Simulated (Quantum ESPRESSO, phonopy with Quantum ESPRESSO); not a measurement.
# AlP (F-43m): a volume series of phonon spectra, part 7 of 8

Which modes of AlP drive its thermal expansion?

Experimental results on record:
- heat capacity C_P per formula unit 42 J/mol/K and bulk modulus 86 GPa near room temperature (given in “High-Throughput Prediction of Finite-Temperature Properties using the Quasi-Harmonic Approximation”, 2016, arXiv:1603.06924)

Quantum ESPRESSO 7.5; DFT LDA, scalar-relativistic, plane waves, GBRV ultrasoft pseudopotentials.

So far. Step 13 (Self-consistent run, V/V0 0.985): The run ends at a pressure of 1.41 GPa. Step 14 (Born charges and dielectric tensor): The Born charges sum to zero within 0.053 e; the rest is removed before use. Acoustic frequencies in this log differ from zero by the error of the sum rule, which ph.x does not impose.

The database entry behind the starting cell differs from later determinations by our own check (0.1 to 0.3 % short, probably kX units), so it need not match the best structure at ambient conditions.

## (16) Phonons, V/V0 0.985

This step: DFT LDA, scalar-relativistic, plane waves, GBRV ultrasoft pseudopotentials (phonopy with Quantum ESPRESSO 4.10.0 / 7.5).

The job ended after 8.1 min (8 threads of Arm Neoverse V1, shared host).

Phonopy, LO-TO term from ph.x's tensors. The phonon branches at the labelled points (cm⁻¹):

```
    point  branch 1  branch 2  branch 3  branch 4  branch 5  branch 6
        Γ         0         0         0       450       450       502
  halfway       111       111       220       435       435       480
        X       137       137       366       413       419       419
  halfway       138       155       356       399       420       432
        U       136       187       336       381       423       444
jump to K       136       187       336       381       423       444
  halfway        90       141       228       441       444       457
        Γ         0         0         0       450       450       502
  halfway        78        78       216       443       443       474
        L       104       104       340       410       435       435
  halfway       128       171       323       390       431       444
        W       170       171       334       374       433       435
  halfway       153       154       350       390       427       431
        X       137       137       366       413       419       419
```

The phonon branches as a text plot (rows in cm⁻¹):

```
    491 |*****                     *********
    470 |     ****               **         *
    449 |*****    *      **********************     *****
    429 |     ******************               ******************
    408 |            ***    **                   ****         ***
    387 |               ****                         ****   **
    366 |            ***                                 ***  ***
    345 |          **   ***                      ***       ***
    324 |                  *                    *   *******
    303 |         *         **                 *
    282 |
    261 |       **            **             **
    240 |
    219 |     **                *           *
    199 |                  ***
    178 |    *           **   ** **                   ******
    157 |              **                  *         *  **  ***
    136 |         **********    *  **               * **       **
    115 |  ** ****          **** **      **       ****
     94 |    *                  *            *****
     73 |  **                    *****     **
     52 | *                        **   ***
     31 | *                          *  *
     10 |*                            **
         Γ           X  U|K            Γ         L        W     X
```

No mode is imaginary beyond numerical noise along the path. The highest zone-centre mode (no LO–TO term) moved by +1.8 % for a volume change of -1.5 %.

The time given is that of the 2 pw.x runs on displaced cells behind this step.

## (17) Self-consistent run, V/V0 1.03

A tight ground state at this cell gives the energy of this member; its pressure is the stress at this cutoff, which can carry an offset from the finite basis.

This step: DFT LDA, scalar-relativistic, plane waves, GBRV ultrasoft pseudopotentials (Quantum ESPRESSO 7.5).

System of this step: AlP. The structure is cubic, space group F-43m (No. 216). The conventional cell has a = 5.486 Å, b = 5.486 Å, c = 5.486 Å, α = 90.00°, β = 90.00°, γ = 90.00°. Nearest to Al lie 4 P at 2.38 Å. P has 4 Al at 2.38 Å nearest. Farther neighbours are not listed.

File scf.in:

```
 &control
    calculation='scf',
    prefix='x',
    outdir='./tmp',
    pseudo_dir='./pseudo',
    tprnfor=.true.,
    tstress=.true.,
 /
 &system
    ibrav=0,
    nat=2,
    ntyp=2,
    ecutwfc=30.0,
    ecutrho=180.0,
    occupations='fixed',
    nbnd=6,
 /
 &electrons
    conv_thr=1.0d-12,
    mixing_beta=0.7,
    electron_maxstep=100,
 /
ATOMIC_SPECIES
 Al     26.9815  Al.upf
 P      30.9738  P.upf
CELL_PARAMETERS angstrom
     0.000000000    2.743176371    2.743176371
     2.743176371    0.000000000    2.743176371
     2.743176371    2.743176371    0.000000000
ATOMIC_POSITIONS crystal
 Al     0.000000000   0.000000000   0.000000000
 P      0.250000000   0.250000000   0.250000000
K_POINTS automatic
 8 8 8 0 0 0
```

The run is started by

```sh
OMP_NUM_THREADS=1 mpirun -n 8 pw.x -nk 8 -in scf.in > scf.out
```

What it wrote:

```text
[banner, memory and clock lines left out]
Program PWSCF v.7.5

     Message from routine setup:
     using ibrav=0 with symmetry is DISCOURAGED, use correct ibrav instead

     G-vector sticks info

     bravais-lattice index     =            0
     lattice parameter (alat)  =       7.3311  a.u.
     unit-cell volume          =     278.6043 (a.u.)^3
     number of atoms/cell      =            2
     number of atomic types    =            2
     number of electrons       =         8.00
[...]
atom    2 type  2   force =     0.00000000   -0.00000000    0.00000000

     Total force =     0.000000     Total SCF correction =     0.000000

     Computing stress (Cartesian axis) and pressure

          total   stress  (Ry/bohr**3)                   (kbar)     P=      -24.98
[...]
0.00000000  -0.00016984   0.00000000            0.00      -24.98        0.00
   0.00000000   0.00000000  -0.00016984            0.00        0.00      -24.98

     XML data file, charge density, pseudopotentials, collected wavefunctions
[key lines of the parts left out:]
!    total energy              =     -22.29252270 Ry
convergence has been achieved in  10 iterations
```

The job ended after 1.4 s (8 MPI ranks; 11 s of CPU time).

The run ends at a pressure of -2.50 GPa.

## (18) Zone-centre response

In a polar crystal the Born charges and ε∞ give the long-range dipole term that a finite supercell misses. They are those of this k-mesh and were not tested on a denser one; where the gap is small they converge slowly, and the LO modes with them.

File ph.in:

```
phonons
 &inputph
    prefix='x',
    outdir='./tmp',
    fildyn='x.dyn',
    tr2_ph=1.0d-18,
    epsil=.true.,
 /
0.000000000 0.000000000 0.000000000
```

scf.in is that of step 17.

The run is started by

```sh
OMP_NUM_THREADS=1 mpirun -n 8 ph.x -nk 8 -in ph.in > ph.out
```

What it wrote:

```text
[banner, memory and clock lines left out]
Program PHONON v.7.5

     ./tmp/x.save/

     IMPORTANT: XC functional enforced from input :
     Exchange-correlation= PZ
                           (   1   1   0   0   0   0   0)
     Any further DFT definition will be discarded
     Please, verify this is what you really want

     G-vector sticks info

     Reading collected, re-writing distributed wavefunctions in ./tmp/

     Number and degeneracy of irreps per q-point
       N         xq(1)         xq(2)         xq(3)   N irreps
[...]
freq (    1) =      -0.298478 [THz] =      -9.956167 [cm-1]
     freq (    2) =      -0.298478 [THz] =      -9.956167 [cm-1]
     freq (    3) =      -0.298478 [THz] =      -9.956167 [cm-1]
     freq (    4) =      12.767144 [THz] =     425.866086 [cm-1]
     freq (    5) =      12.767144 [THz] =     425.866086 [cm-1]
     freq (    6) =      12.767144 [THz] =     425.866086 [cm-1]
 **************************************************************************

     Mode symmetry, T_d (-43m)  point group:

     freq (   1-   3) =        -10.0  [cm-1]   --> T_2  G_15 P_4   I+R
     freq (   4-   6) =        425.9  [cm-1]   --> T_2  G_15 P_4   I+R
```

It took 10 s on 8 MPI ranks.

ε∞:

```
8.69 0.00 0.00
0.00 8.69 0.00
0.00 0.00 8.69
```

The Born charges sum to zero within 0.052 e; the rest is removed before use. Acoustic frequencies in this log differ from zero by the error of the sum rule, which ph.x does not impose.

## (19) A displaced supercell

One atom (for the harmonic constants) or a pair of atoms (for the cubic ones) is moved by a few hundredths of an ångström; the forces on all atoms give a column of force constants. The threshold is tight because the forces are small.

System of this step: AlP. The cell holds 54 atoms: 27 Al and 27 P. Its edges and angles: a = 11.638 Å, b = 11.638 Å, c = 11.638 Å, α = 60.0°, β = 60.0°, γ = 60.0°. It derives from AlP, repeated 3×3×3.

File disp-00001.in:

```
 &control
    calculation='scf',
    prefix='x',
    outdir='./tmp',
    pseudo_dir='./pseudo',
    tprnfor=.true.,
    disk_io='none',
 /
 &system
    ibrav=0,
    nat=54,
    ntyp=2,
    ecutwfc=30.0,
    ecutrho=180.0,
    occupations='fixed',
    nbnd=110,
 /
 &electrons
    conv_thr=1.0d-11,
    mixing_beta=0.7,
    electron_maxstep=100,
 /
ATOMIC_SPECIES
 Al     26.9815  Al.upf
 P      30.9738  P.upf
CELL_PARAMETERS angstrom
     0.000000000    8.229529113    8.229529113
     8.229529113    0.000000000    8.229529113
     8.229529113    8.229529113    0.000000000
ATOMIC_POSITIONS crystal
 Al     0.001718462   0.000000000   0.000000000
 Al     0.333333333   0.000000000   0.000000000
 Al     0.666666667   0.000000000   0.000000000
 Al     0.000000000   0.333333333   0.000000000
 Al     0.333333333   0.333333333   0.000000000
 Al     0.666666667   0.333333333   0.000000000
 Al     0.000000000   0.666666667   0.000000000
 Al     0.333333333   0.666666667   0.000000000
 Al     0.666666667   0.666666667   0.000000000
 Al     0.000000000   0.000000000   0.333333333
 Al     0.333333333   0.000000000   0.333333333
 Al     0.666666667   0.000000000   0.333333333
 Al     0.000000000   0.333333333   0.333333333
 Al     0.333333333   0.333333333   0.333333333
 Al     0.666666667   0.333333333   0.333333333
 Al     0.000000000   0.666666667   0.333333333
 Al     0.333333333   0.666666667   0.333333333
 Al     0.666666667   0.666666667   0.333333333
 Al     0.000000000   0.000000000   0.666666667
 Al     0.333333333   0.000000000   0.666666667
 Al     0.666666667   0.000000000   0.666666667
 Al     0.000000000   0.333333333   0.666666667
 Al     0.333333333   0.333333333   0.666666667
 Al     0.666666667   0.333333333   0.666666667
 Al     0.000000000   0.666666667   0.666666667
 Al     0.333333333   0.666666667   0.666666667
 Al     0.666666667   0.666666667   0.666666667
 P      0.083333333   0.083333333   0.083333333
 P      0.416666667   0.083333333   0.083333333
 P      0.750000000   0.083333333   0.083333333
 P      0.083333333   0.416666667   0.083333333
 P      0.416666667   0.416666667   0.083333333
 P      0.750000000   0.416666667   0.083333333
 P      0.083333333   0.750000000   0.083333333
 P      0.416666667   0.750000000   0.083333333
 P      0.750000000   0.750000000   0.083333333
 P      0.083333333   0.083333333   0.416666667
 P      0.416666667   0.083333333   0.416666667
 P      0.750000000   0.083333333   0.416666667
 P      0.083333333   0.416666667   0.416666667
 P      0.416666667   0.416666667   0.416666667
 P      0.750000000   0.416666667   0.416666667
 P      0.083333333   0.750000000   0.416666667
 P      0.416666667   0.750000000   0.416666667
 P      0.750000000   0.750000000   0.416666667
 P      0.083333333   0.083333333   0.750000000
 P      0.416666667   0.083333333   0.750000000
 P      0.750000000   0.083333333   0.750000000
 P      0.083333333   0.416666667   0.750000000
 P      0.416666667   0.416666667   0.750000000
 P      0.750000000   0.416666667   0.750000000
 P      0.083333333   0.750000000   0.750000000
 P      0.416666667   0.750000000   0.750000000
 P      0.750000000   0.750000000   0.750000000
K_POINTS automatic
 2 2 2 0 0 0
```

The run is started by

```sh
OMP_NUM_THREADS=1 mpirun -n 4 pw.x -nk 4 -in disp-00001.in > disp-00001.out
```

What it wrote:

```text
[banner, memory and clock lines left out]
Program PWSCF v.7.5

     Message from routine setup:
     using ibrav=0 with symmetry is DISCOURAGED, use correct ibrav instead

     G-vector sticks info

     bravais-lattice index     =            0
     lattice parameter (alat)  =      21.9932  a.u.
     unit-cell volume          =    7522.3157 (a.u.)^3
     number of atoms/cell      =           54
     number of atomic types    =            2
     number of electrons       =       216.00
[...]
atom    1 type  1   force =    -0.00021541   -0.00575039   -0.00575039
     atom    2 type  1   force =    -0.00017016    0.00039156    0.00039156
     atom    3 type  1   force =     0.00017384    0.00038615    0.00038615
[...]
atom   53 type  2   force =     0.00003489    0.00000830    0.00000830
     atom   54 type  2   force =     0.00000003   -0.00001107   -0.00001107

     Total force =     0.009903     Total SCF correction =     0.000002
     Message from routine punch:
     Nothing written, as per user request (disk_io='none')
[key lines of the parts left out:]
!    total energy              =    -601.88117071 Ry
convergence has been achieved in  17 iterations
```

Wall time 8.9 min (4 MPI ranks).

## (20) Phonons, V/V0 1.03

This step: DFT LDA, scalar-relativistic, plane waves, GBRV ultrasoft pseudopotentials (phonopy with Quantum ESPRESSO 4.10.0 / 7.5).

Wall time 8.9 min (8 threads); 70 min of CPU time.

Phonopy, LO-TO term from ph.x's tensors. Phonon branches along the path, in cm⁻¹:

```csv
point,branch 1,branch 2,branch 3,branch 4,branch 5,branch 6
Γ,0,0,0,426,426,479
halfway,116,116,210,408,408,459
X,147,147,349,388,388,396
halfway,147,162,339,379,389,404
U,145,192,320,361,393,415
jump to K,145,192,320,361,393,415
halfway,95,141,220,415,416,435
Γ,0,0,0,426,426,479
halfway,82,82,207,417,417,452
L,110,110,333,383,408,408
halfway,135,174,312,367,403,415
W,174,178,316,357,403,405
halfway,160,162,332,371,397,402
X,147,147,349,388,388,396
```

The phonon branches as a text plot (rows in cm⁻¹):

```
    469 |*****                     *********
    449 |     ****               **         *
    429 |****     *         **  ************ **
    409 |    ***** **  ************         ********************
    389 |         **********                    ****         ****
    369 |              **** **                      ****    ***
    349 |            **    *                            ****   **
    329 |          **  ****                      ****       ***
    309 |                  *                    *    *******
    289 |         *         **                 *
    269 |
    250 |       **            **             **
    230 |                       *
    210 |     **           *                *
    190 |                ** **                         ***
    170 |    *         **     ** **        *          *  *****
    150 |         *********     *                    * **     ***
    130 |       **         ***     **               ***
    110 |  ** **              ** **      **    ******
     90 |    *                  *           ***
     70 |  **                    *****     *
     50 | *                        **   ***
     30 | *                          *  *
     10 |*                            **
         Γ           X  U|K            Γ         L        W     X
```

No mode is imaginary beyond numerical noise along the path. The highest zone-centre mode (no LO–TO term) moved by -3.5 % for a volume change of +3.0 %.

The time given is that of the 2 pw.x runs on displaced cells behind this step.

## (21) Self-consistent run, V/V0 0.97

A tight ground state at this cell gives the energy of this member; its pressure is the stress at this cutoff, which can carry an offset from the finite basis.

This step: DFT LDA, scalar-relativistic, plane waves, GBRV ultrasoft pseudopotentials (Quantum ESPRESSO 7.5).

System of this step: AlP. It takes space group F-43m (No. 216, cubic). The conventional cell has a = 5.378 Å, b = 5.378 Å, c = 5.378 Å, α = 90.00°, β = 90.00°, γ = 90.00°. Nearest to Al lie 4 P at 2.33 Å. P has 4 Al at 2.33 Å nearest. Farther neighbours are not listed.

Changes to scf.in since step 18:

```diff
@@ -26,5 +26,5 @@
 CELL_PARAMETERS angstrom
-     0.000000000    2.743176371    2.743176371
-     2.743176371    0.000000000    2.743176371
-     2.743176371    2.743176371    0.000000000
+     0.000000000    2.688841698    2.688841698
+     2.688841698    0.000000000    2.688841698
+     2.688841698    2.688841698    0.000000000
 ATOMIC_POSITIONS crystal
```

The run is started by

```sh
OMP_NUM_THREADS=1 mpirun -n 8 pw.x -nk 8 -in scf.in > scf.out
```

What it wrote:

```text
[banner, memory and clock lines left out]
Program PWSCF v.7.5

     Message from routine setup:
     using ibrav=0 with symmetry is DISCOURAGED, use correct ibrav instead

     G-vector sticks info

     bravais-lattice index     =            0
     lattice parameter (alat)  =       7.1859  a.u.
     unit-cell volume          =     262.3749 (a.u.)^3
     number of atoms/cell      =            2
     number of atomic types    =            2
     number of electrons       =         8.00
[...]
atom    2 type  2   force =     0.00000000    0.00000000    0.00000000

     Total force =     0.000000     Total SCF correction =     0.000000

     Computing stress (Cartesian axis) and pressure

          total   stress  (Ry/bohr**3)                   (kbar)     P=       29.25
[...]
-0.00000000   0.00019887  -0.00000000           -0.00       29.25       -0.00
   0.00000000  -0.00000000   0.00019887            0.00       -0.00       29.25

     XML data file, charge density, pseudopotentials, collected wavefunctions
[key lines of the parts left out:]
!    total energy              =     -22.29243423 Ry
convergence has been achieved in   9 iterations
```

Run time: 1.4 s. Hardware: 8 MPI ranks.

The run ends at a pressure of 2.92 GPa.

## (22) Born charges and dielectric tensor

In a polar crystal the Born charges and ε∞ give the long-range dipole term that a finite supercell misses. They are those of this k-mesh and were not tested on a denser one; where the gap is small they converge slowly, and the LO modes with them.

ph.in is that of step 18.

scf.in is that of step 21.

The run is started by

```sh
OMP_NUM_THREADS=1 mpirun -n 8 ph.x -nk 8 -in ph.in > ph.out
```

What it wrote:

```text
[banner, memory and clock lines left out]
Program PHONON v.7.5

     ./tmp/x.save/

     IMPORTANT: XC functional enforced from input :
     Exchange-correlation= PZ
                           (   1   1   0   0   0   0   0)
     Any further DFT definition will be discarded
     Please, verify this is what you really want

     G-vector sticks info

     Reading collected, re-writing distributed wavefunctions in ./tmp/

     Number and degeneracy of irreps per q-point
       N         xq(1)         xq(2)         xq(3)   N irreps
[...]
freq (    1) =      -0.120033 [THz] =      -4.003885 [cm-1]
     freq (    2) =      -0.120033 [THz] =      -4.003885 [cm-1]
     freq (    3) =      -0.120033 [THz] =      -4.003885 [cm-1]
     freq (    4) =      13.734520 [THz] =     458.134287 [cm-1]
     freq (    5) =      13.734520 [THz] =     458.134287 [cm-1]
     freq (    6) =      13.734520 [THz] =     458.134287 [cm-1]
 **************************************************************************

     Mode symmetry, T_d (-43m)  point group:

     freq (   1-   3) =         -4.0  [cm-1]   --> T_2  G_15 P_4   I+R
     freq (   4-   6) =        458.1  [cm-1]   --> T_2  G_15 P_4   I+R
```

It took 10 s on 8 MPI ranks; 82 s of CPU time.

The Born charges sum to zero within 0.053 e; the rest is removed before use. Acoustic frequencies in this log differ from zero by the error of the sum rule, which ph.x does not impose.

## (23) Forces on a displaced cell

One atom (for the harmonic constants) or a pair of atoms (for the cubic ones) is moved by a few hundredths of an ångström; the forces on all atoms give a column of force constants. The threshold is tight because the forces are small.

System of this step: AlP. The cell holds 54 atoms: 27 Al and 27 P. Its edges and angles: a = 11.408 Å, b = 11.408 Å, c = 11.408 Å, α = 60.0°, β = 60.0°, γ = 60.0°. It derives from AlP, repeated 3×3×3.

Changes to disp-00001.in since step 19:

```diff
@@ -26,7 +26,7 @@
 CELL_PARAMETERS angstrom
-     0.000000000    8.229529113    8.229529113
-     8.229529113    0.000000000    8.229529113
-     8.229529113    8.229529113    0.000000000
+     0.000000000    8.066525093    8.066525093
+     8.066525093    0.000000000    8.066525093
+     8.066525093    8.066525093    0.000000000
 ATOMIC_POSITIONS crystal
- Al     0.001718462   0.000000000   0.000000000
+ Al     0.001753188   0.000000000   0.000000000
  Al     0.333333333   0.000000000   0.000000000
```

The run is started by

```sh
OMP_NUM_THREADS=1 mpirun -n 4 pw.x -nk 4 -in disp-00001.in > disp-00001.out
```

What it wrote:

```text
[banner, memory and clock lines left out]
Program PWSCF v.7.5

     Message from routine setup:
     using ibrav=0 with symmetry is DISCOURAGED, use correct ibrav instead

     G-vector sticks info

     bravais-lattice index     =            0
     lattice parameter (alat)  =      21.5576  a.u.
     unit-cell volume          =    7084.1225 (a.u.)^3
     number of atoms/cell      =           54
     number of atomic types    =            2
     number of electrons       =       216.00
[...]
atom    1 type  1   force =    -0.00025893   -0.00666272   -0.00666272
     atom    2 type  1   force =    -0.00016947    0.00041375    0.00041375
     atom    3 type  1   force =     0.00017307    0.00040801    0.00040801
[...]
atom   53 type  2   force =     0.00003644    0.00000779    0.00000779
     atom   54 type  2   force =     0.00000008   -0.00001174   -0.00001174

     Total force =     0.011639     Total SCF correction =     0.000005
     Message from routine punch:
     Nothing written, as per user request (disk_io='none')
[key lines of the parts left out:]
!    total energy              =    -601.87760699 Ry
convergence has been achieved in  15 iterations
```

It took 7.7 min on 4 MPI ranks.

(Part 7 of 8 ends here.)

[Logs are printed without paths, hosts, clocks, repeated set-up lines and the standing remarks that a program may print on its own settings, such as how far it seeks lower states.]

[Hosts, paths, dates, database ids (printed as entryN), source tags and the programs' standing remarks are cut or masked in the printed files.]

[A step with changed settings may run another functional than the one named; its input shows which.]

[Of the runs on displaced cells, only some may be shown.]
